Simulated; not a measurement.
# CaF2 (Fluorite, Fm-3m) under biaxial strain in the (111) plane, part 3 of 3

Aim: how do the optical modes of CaF2 (Fluorite, Fm-3m) shift and split under this strain?

DFT LDA, scalar-relativistic, plane waves, PAW; PAW set soft_1.

So far, mean static dielectric tensor (ions relaxed, fixed cell): step 4 (modes at rest) 7.27; step 6 (strain 4 %) 8.57.

**8. Zone-centre modes of the member: biaxial strain of -4 % in the (111) plane**

The zone-centre modes follow for biaxial strain of -4 % in the (111) plane, with the response to a field.

input.yaml reads:

```yaml
crystal:
  lattice:
    - [0.1492728051, 2.7055309668, 2.7055309668]
    - [2.7055309668, 0.1492728051, 2.7055309668]
    - [2.7055309668, 2.7055309668, 0.1492728051]
  atoms:
    - { symbol: F, position: [0.2460819723, 0.2460819723, 0.2460819723] }
    - { symbol: F, position: [0.7539180277, 0.7539180277, 0.7539180277] }
    - { symbol: Ca, position: [0.0, 0.0, 0.0] }
kpoints:
  mp_grid: { grid: [8, 8, 8] }
hamiltonian:
  xc: lda
  pseudopotentials: { kind: paw, paw: { folder: soft_1 }, xc_functional: pbe }
scf:
  occupations: { method: fixed }
output:
  eigenvalues: true
phonons:
  method: dfpt
  dielectric: true
  rigid_motions: translations
```

Launch:

```sh
$ dft run input.yaml --threads 4 --pin off --max-ram 10240MiB --backend cpu --events-out ev --progress --plain --runs-dir out
```

Numbers of over 12 decimals in the logs are rounded to 6 here.

The log of the run:

```text
[...]
Crystal: 3 atoms, lattice volume = 36.334 Å³
Basis set: ecut = 420 eV, 707 PW (Γ), exchange–correlation on 54×54×54 points (8 copies of the dense FFT grid, shifted against one another)
Bands: 16, of which v1, the nominal top of the filled ones, is band 12 counted from 1 (11 counted from 0)
Symmetry: 12 space group operations
k-points: 150 of 512 (irreducible under 2 space group operations, time reversal used)
[...]
optical modes at Γ + LO–TO along q̂ = [1.0000, 0.0000, 0.0000]:
      ω (cm⁻¹)  modes    IR ((D/Å)²/amu)
[...]
optical modes at Γ + LO–TO along q̂ = [0.0000, 1.0000, 0.0000]:
      ω (cm⁻¹)  modes    IR ((D/Å)²/amu)
[...]
optical modes at Γ + LO–TO along q̂ = [0.0000, 0.0000, 1.0000]:
      ω (cm⁻¹)  modes    IR ((D/Å)²/amu)
[...]
329.38      1             6.8978
        353.27      1             0.0000
        365.43      2             0.0000
        512.49      1             6.8070
[key lines of the parts left out:]
SCF converged after 9 iterations
Free energy (F): -3366.602545 eV
Fermi energy:    4.073906 eV
```

Wall time 23 s (4 threads of Intel Xeon at 2.50GHz (Skylake/Cascade Lake), shared host); peak memory 0.61 GiB; 78 s of CPU time.

Numbers from this step:

```
sum-rule residual before enforcement                    : 3.46e-4 eV/Å²
miss of the charge sum rule                             : 1.00e-4 e
highest optical mode at the zone centre (no LO-TO term) : 365.4 cm⁻¹
lowest optical zone-centre mode                         : 258.0 cm⁻¹
mean high-frequency dielectric constant                 : 2.399
largest Born charge (third of the trace)                : 2.391 e
mean static dielectric constant                         : 6.797
top of the zone-centre spectrum with the field          : 512.5 cm⁻¹
```

Without the LO-TO term. Patterns of degenerate modes are one choice out of their space. The modes at Γ (shares of kinetic energy by element, %):

```csv
mode,frequency (cm⁻¹),symmetry,F %,Ca %
1,0.0,acoustic,49,51
2,0.0,acoustic,49,51
3,0.0,acoustic,49,51
4,258.0,A2u,51,49
5,329.4,Eu,51,49
6,329.4,Eu,51,49
7,353.3,A1g,100,0
8,365.4,Eg,100,0
9,365.4,Eg,100,0
```

Transverse modes. Infrared lines, with heights relative to the strongest:

```csv
position (cm⁻¹),label,relative intensity
258,A2u,47
329,Eu,100
353,A1g,0.0
365,Eg,0.0
```

Without the LO-TO term the lowest optical mode is real, 258 cm⁻¹, and the highest lies at 365.4 cm⁻¹.

Between step 4 and this run (strain -4 %) the value for the mean static dielectric tensor (ions relaxed, fixed cell) moves from 7.27 to 6.80 (-7 %).

**9. The series together**

The members are set side by side, also those not shown above.

Stress is positive in compression; energies are extrapolated to zero smearing, and E0 is that at rest; the axis is the normal of the plane; the edges not held and the atoms are relaxed in each cell. State of the crystal along the series:

```csv
strain (%),in-plane stress (GPa),free strain along [111] (%),E - E0 (meV/atom),gap on mesh (eV),ε∞ along the axis,"ε∞ across the axis, mean",ε0 along the axis,"ε0 across the axis, mean","largest Born charge in size, a third of the trace (e)"
-4,6.87,4.409,20.93,7.628,2.379,2.409,8.108,6.141,2.391
-3,5.029,3.2,11.58,7.567,2.377,2.399,7.905,6.36,2.388
-2,3.264,2.07,5.066,7.505,2.374,2.389,7.693,6.615,2.386
-1,1.583,1.005,1.268,7.442,2.372,2.379,7.479,6.916,2.383
0,-0.008845,0,0,7.379,2.37,2.37,7.272,7.272,2.38
1,-1.497,-0.9707,1.228,7.316,2.367,2.36,7.068,7.695,2.378
2,-2.897,-1.89,4.71,7.253,2.365,2.351,6.877,8.205,2.375
3,-4.198,-2.781,10.29,7.191,2.363,2.343,6.694,8.825,2.373
4,-5.404,-3.642,17.84,7.129,2.361,2.334,6.523,9.592,2.371
```

Without the LO-TO term; optical modes are counted from below at rest and tracked from member to member by their patterns, and modes that stay within 0.3 cm⁻¹ of each other stand once; labels, where given, are those at rest, then, where named, those of the strained cell; the edges not held and the atoms are relaxed in each cell. Optical modes along the series:

```csv
strain (%),optical mode 1 T1u to Eu pair part (cm⁻¹),optical mode 2 T1u to A2u single part (cm⁻¹),optical mode 3 T2g to Eg pair part (cm⁻¹),optical mode 4 T2g to A1g single part (cm⁻¹)
-4,329.4,258,365.4,353.3
-3,317.1,262.5,359.1,349.2
-2,304.4,267.4,352.5,345.5
-1,291.4,272.6,345.7,342
0,277.9,277.9,338.8,338.8
1,264.1,283.4,331.9,336
2,249.9,289,324.9,333.3
3,235.4,294.6,317.9,331.1
4,220.5,300.2,311,329.1
```

Value and slope at zero strain of a cubic (a lower polynomial where under five rows exist) through the rows within 2 % of rest. Slopes at rest:

```csv
mode,frequency (cm⁻¹),shift per percent of strain (cm⁻¹),shift per GPa of compressive stress (cm⁻¹)
optical mode 1 T1u to Eu pair part,277.9,-13.63,8.85
optical mode 2 T1u to A2u single part,277.9,5.46,-3.54
optical mode 3 T2g to Eg pair part,338.8,-6.92,4.49
optical mode 4 T2g to A1g single part,338.8,-3.03,1.97
```

**10. Results**

| Item | Value |
| --- | --- |
| members | 9 |
| highest optical mode at the zone centre (no LO-TO term), at rest | 338.8 cm⁻¹ |
| biaxial modulus in the (111) plane | 154 GPa |
| optical mode 1 T1u to Eu pair part, shift per percent | -13.63 cm⁻¹ |
| optical mode 2 T1u to A2u single part, shift per percent | 5.46 cm⁻¹ |
| optical mode 3 T2g to Eg pair part, shift per percent | -6.92 cm⁻¹ |
| optical mode 4 T2g to A1g single part, shift per percent | -3.03 cm⁻¹ |

The stress changes by 1.54 GPa for each percent, a biaxial modulus of 154 GPa in the (111) plane. For each percent the free edge responds with -0.99 %. The strain lowers the symmetry: the level at 338.8 cm⁻¹ splits, into 365.4 and 353.3 cm⁻¹ at -4 %. The fastest shift in the table of slopes is -13.6 cm⁻¹ for each percent (optical mode 1 T1u to Eu pair part), or 8.8 cm⁻¹ for each GPa of compressive stress. For small strain, the measured shift of a line that Raman or infrared light can see, divided by its slope, estimates the stress, if the state of stress is of this kind. For infrared-active modes these slopes hold for the transverse lines; longitudinal ones carry the field and shift otherwise. These are harmonic frequencies at zero temperature: anharmonic shifts, linewidths and thermal expansion are left out. The PAW files were made for PBE; the program adapts parts of them to the functional of the run, but their partial waves stay those of PBE, an approximation that was not tested in this session. Only the zone centre was solved, so an instability at another wavevector cannot show here.

[Logs are printed without paths, hosts, clocks, repeated set-up lines and the standing remarks that a program may print on its own settings, such as how far it seeks lower states.]

[Hosts, paths, dates, database ids (printed as entryN), source tags and the programs' standing remarks are cut or masked in the printed files.]
